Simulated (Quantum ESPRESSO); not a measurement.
# The (110) face of fcc Al (12-atom slab): surface electronic structure, part 6 of 8

How far below the vacuum do the levels of the (110) face of fcc Al (12-atom slab) lie, and where along the normal do they sit?

Measurements to set the runs against:
- Work function, clean Al(110): 4.28 eV (quoted literature experimental value). Quoted in “Microstructure, Corrosion and Mechanical Properties of TiC Particles/Al-5Mg Composite Fillers for Tungsten Arc Welding of 5083 Aluminum Alloy”, 2019, pmc:6766326.

Quantum ESPRESSO 7.5; DFT, PBEsol, plane waves, ultrasoft GBRV pseudopotentials, scalar-relativistic.

So far, work function, upper face (eV): step 5 (planar potential and vacuum level) 4.09.

### Step 7. Bands by layer (continued)

A(k,E), top over k along the path and E. Zero: Fermi level.

Ten even steps from '_' (0.00 eV⁻¹) to '@' (1.61 eV⁻¹), each cell a mean:
```
__..____..====::====--==..------++**++++==__++++==..**__==----**==________
________..++====--::..::--==::++==--****++##**____--..--..++..----________
::::--++::..__....::::--@@++==--++--++++**--__==--**__**====**==..++==::::
--::::______==::::::::::--====##..++__--++==++##::..@@::**::**::______----
________::::==--::::::--==****::==::....****==__====__--__**==++__________
__..::::__..__==----====--++==::==__==----====++==++--==**::--__++--______
++..--::::__::::====--..++::++**..==______==++----__--::..%%==____..==++++
__..____::::::--::--****::**::::::__----==++**==__==--==@@--..==__________
______..__::__--**==..::::::==__....::..____====++==..--::++____==________
::::::--::__::--::::::::------::____________..====::**++==__::____====--::
::::..__::--..::::::::==::__..++::::______::====++**::::##__..==______::::
______..__::++==------______::::--..==++++::____##==@@%%__--____--________
__::::--::..::..__________::__....::________--==..%%++====__==____----..__
==..::__----..________::::____::::::..::====..__==--%%==__..__--______--==
__--__::::----::::::::______..__--..--::____==++..==++====--____==________
..__--::__::______________::____..==::::==++..====--__--....--____--==--..
::..__::==..__________..::____..__..==--..::++----____::==--__==..____..::
__::....::..::::..::::______..__::--==++++----::________--==++__====______
--__----__________________..__::____--------..__________..::--==____====--
__--::::..____________....__..__::::......________________::--::++==______
++::--____............____..__::....________________________==----..++==++
__--..::________________::..____..____________________________--::==::____
```
Columns: k along the path (Å⁻¹) from 0 to 3.75 (not evenly spaced); rows upwards: E (eV) from -7.7 to 2.44.

A(k,E), middle over k along the path and E. Zero: Fermi level.

Ten even steps from '_' (0.01 eV⁻¹) to '@' (2.71 eV⁻¹), each cell a mean:
```
________..::::__----::__..----..==**==----__--::::__++__----::..**________
__________::::::..__....::==..--::----==::--::____::__--..--__..::________
......::..--____......++==::--::++--##----::__::..::__::--....::..::::....
......______::..::::::::..::::++..::__++==::====..__==..::__::**______....
________....--::::......----==--::--__..====::__::::__..__::==--__________
______..__....--....::--++==--::++__::::##==::==::::....::..++__--::______
::__......__::..----::..--------..::______::--::--__..____##++______::::::
__..____......==....--++--++..--..__....::%%++--__==--::**::..::__________
______..__::__..++==--::::--++____....______--==--==..==::%%____--________
..........__....::::::..::==::______________==----::++==--__..____::::....
......__....__::____..==::__--::....______..--%%++==....@@____::______....
______..__..::::--====______..::____------..____++==++**__--____::________
__....::..__..--__________..__..::__________::--++==++**--__==____::..____
::__::__....__________....____--::--....----..__::####--__..__--______..::
__::__....::==........______..__::..::::____::--..==@@--::::____==________
..__::..__..______________..____----....::--..==--++--..____::____--==::..
::..__..----____________..____..__..::..__::++..++..__++==::__--______..::
__::..__..............______::__..====++++::..**..______::--::__::::______
::__::----________________..__..____....::++**__________==..--::____::--::
__::::::::____________....______..::****++..______________++::..--::______
::......__......::..::________....__________________________**----__--::::
__::--..________________..______..::________________________..**..--..____
```
Columns: k along the path (Å⁻¹) from 0 to 3.75 (not evenly spaced); rows upwards: E (eV) from -7.7 to 2.44.

Peaks of A(k,E) at the labelled points: for each region the eleven nearest the zero at most, each over 6 % of that point's highest, and the highest may be left out; weight and spread sum the levels within three half widths or 0.3 eV, so near peaks share levels. Peaks of the spectral function, the first 40 of 111 rows:

| point | weight on | E (eV) | A (1/eV) | weight near the peak | rms spread of levels (eV) |
| --- | --- | --- | --- | --- | --- |
| X | total | -7.16 | 12.82 | 2 | 0 |
| X | total | -6.18 | 12.57 | 2 | 0 |
| X | total | -4.96 | 12.37 | 2 | 0 |
| X | total | -3.62 | 12.4 | 2 | 0 |
| X | total | -2.16 | 12.4 | 2 | 0 |
| X | total | -0.6 | 12.77 | 2 | 0 |
| X | total | 1.06 | 12.54 | 2 | 0 |
| X | top | -7.16 | 2.767 | 0.432 | 0 |
| X | top | -6.18 | 2.385 | 0.379 | 0 |
| X | top | -4.96 | 2.118 | 0.342 | 0 |
| X | top | -3.62 | 2.392 | 0.386 | 0 |
| X | top | -2.16 | 2.67 | 0.431 | 0 |
| X | top | -0.6 | 2.895 | 0.454 | 0 |
| X | top | 1.06 | 2.911 | 0.464 | 0 |
| X | middle | -7.16 | 2.691 | 0.419 | 0 |
| X | middle | -6.18 | 2.647 | 0.421 | 0 |
| X | middle | -4.96 | 3.441 | 0.557 | 0 |
| X | middle | -3.62 | 2.131 | 0.343 | 0 |
| X | middle | -2.16 | 2.819 | 0.455 | 0 |
| X | middle | -0.6 | 2.581 | 0.404 | 0 |
| X | middle | 1.06 | 2.339 | 0.373 | 0 |
| Γ | total | -2.04 | 6.495 | 1 | 0 |
| Γ | total | -1.5 | 7.346 | 3 | 0.094 |
| Γ | total | -1.3 | 12.89 | 4 | 0.124 |
| Γ | total | -1.16 | 7.978 | 3 | 0.071 |
| Γ | total | -0.62 | 6.931 | 2 | 0.103 |
| Γ | total | -0.42 | 6.81 | 2 | 0.103 |
| Γ | total | -0.02 | 6.463 | 1 | 0 |
| Γ | total | 0.48 | 6.685 | 2 | 0.144 |
| Γ | total | 0.76 | 6.743 | 2 | 0.144 |
| Γ | total | 1.14 | 6.534 | 1 | 0 |
| Γ | total | 1.94 | 6.712 | 2 | 0.115 |
| Γ | top | -2.04 | 1.358 | 0.212 | 0 |
| Γ | top | -1.5 | 0.546 | 0.514 | 0.06 |
| Γ | top | -1.3 | 2.852 | 0.639 | 0.086 |
| Γ | top | -1.16 | 1.145 | 0.589 | 0.062 |
| Γ | top | -0.62 | 1.415 | 0.396 | 0.103 |
| Γ | top | -0.42 | 1.309 | 0.396 | 0.103 |
| Γ | top | -0.02 | 1.686 | 0.265 | 0 |
| Γ | top | 0.48 | 1.339 | 0.355 | 0.142 |

States with weight above 0.08 nearest the zero at X of the zone, within the window kept, -8.0 to 2.5 eV (levels that the program groups as degenerate share a row):

| E (eV) | weight, total | weight, top | weight, middle |
| --- | --- | --- | --- |
| -7.93 | 2.00 | 0.41 | 0.63 |
| -7.16 | 2.00 | 0.43 | 0.42 |
| -6.19 | 2.00 | 0.38 | 0.42 |
| -4.95 | 2.00 | 0.34 | 0.56 |
| -3.63 | 2.00 | 0.39 | 0.34 |
| -2.17 | 2.00 | 0.43 | 0.46 |
| -0.60 | 2.00 | 0.45 | 0.40 |
| 1.07 | 2.00 | 0.46 | 0.37 |

States with weight above 0.08 nearest the zero at Γ of the zone, within the window kept, -8.0 to 2.5 eV (levels that the program groups as degenerate share a row):

| E (eV) | weight, total | weight, top | weight, middle |
| --- | --- | --- | --- |
| -1.51 | 1.00 | 0.05 | 0.45 |
| -1.32 | 1.00 | 0.22 | 0.20 |
| -1.29 | 1.00 | 0.24 | 0.15 |
| -1.16 | 1.00 | 0.12 | 0.07 |
| -0.62 | 1.00 | 0.21 | 0.31 |
| -0.41 | 1.00 | 0.19 | 0.20 |
| -0.01 | 1.00 | 0.27 | 0.17 |
| 0.47 | 1.00 | 0.20 | 0.25 |
| 0.76 | 1.00 | 0.15 | 0.30 |
| 1.15 | 1.00 | 0.18 | 0.22 |

States with weight above 0.08 nearest the zero at Y of the zone, within the window kept, -8.0 to 2.5 eV (levels that the program groups as degenerate share a row):

| E (eV) | weight, total | weight, top | weight, middle |
| --- | --- | --- | --- |
| -5.74 | 2.00 | 0.41 | 0.65 |
| -4.99 | 2.00 | 0.43 | 0.41 |
| -4.05 | 2.00 | 0.35 | 0.47 |
| -2.91 | 2.00 | 0.40 | 0.47 |
| -1.21 | 2.00 | 0.38 | 0.35 |
| 0.08 | 2.00 | 0.45 | 0.48 |
| 1.33 | 2.00 | 0.10 | 0.85 |
| 1.54 | 2.00 | 0.47 | 0.37 |
| 1.63 | 2.00 | 0.29 | 0.15 |
| 2.12 | 2.00 | 0.42 | 0.64 |

States with weight above 0.08 nearest the zero at S of the zone, within the window kept, -8.0 to 2.5 eV (levels that the program groups as degenerate share a row):

| E (eV) | weight, total | weight, top | weight, middle |
| --- | --- | --- | --- |
| -2.99 | 2.00 | 0.46 | 0.41 |
| -2.67 | 2.00 | 0.37 | 0.40 |
| -2.11 | 2.00 | 0.39 | 0.39 |
| -1.73 | 2.00 | 0.28 | 0.62 |
| -1.08 | 2.00 | 0.32 | 0.55 |
| -0.31 | 2.00 | 0.51 | 0.35 |
| 0.76 | 2.00 | 0.29 | 0.46 |
| 0.91 | 2.00 | 0.59 | 0.18 |
| 2.12 | 2.00 | 0.43 | 0.41 |
| 2.32 | 1.00 | 0.12 | 0.32 |

Wall times in the study that this comes from, which may hold more runs than are used here (Quantum ESPRESSO's pw.x, PBEsol, Al, 12 atoms, cutoff 544.2 eV), all on 4 MPI ranks of Arm Neoverse V1, shared host:

| run | k-mesh | wall time |
| --- | --- | --- |
| SCF | 10×14×1 | 2.3 min |
| bands at fixed density | – | 63 s |

Each time is that of one step. Some steps read the files of earlier runs, which need not all be listed here.

(Part 6 of 8 ends here.)

[Logs are printed without paths, hosts, clocks, repeated set-up lines and the standing remarks that a program may print on its own settings, such as how far it seeks lower states.]

[Hosts, paths, dates, database ids (printed as entryN), source tags and the programs' standing remarks are cut or masked in the printed files.]

[Maps of the electrostatic potential energy from the unnamed code leave out the sawtooth potential of an applied field or a dipole correction, so their vacuum need not be flat; work functions include it.]
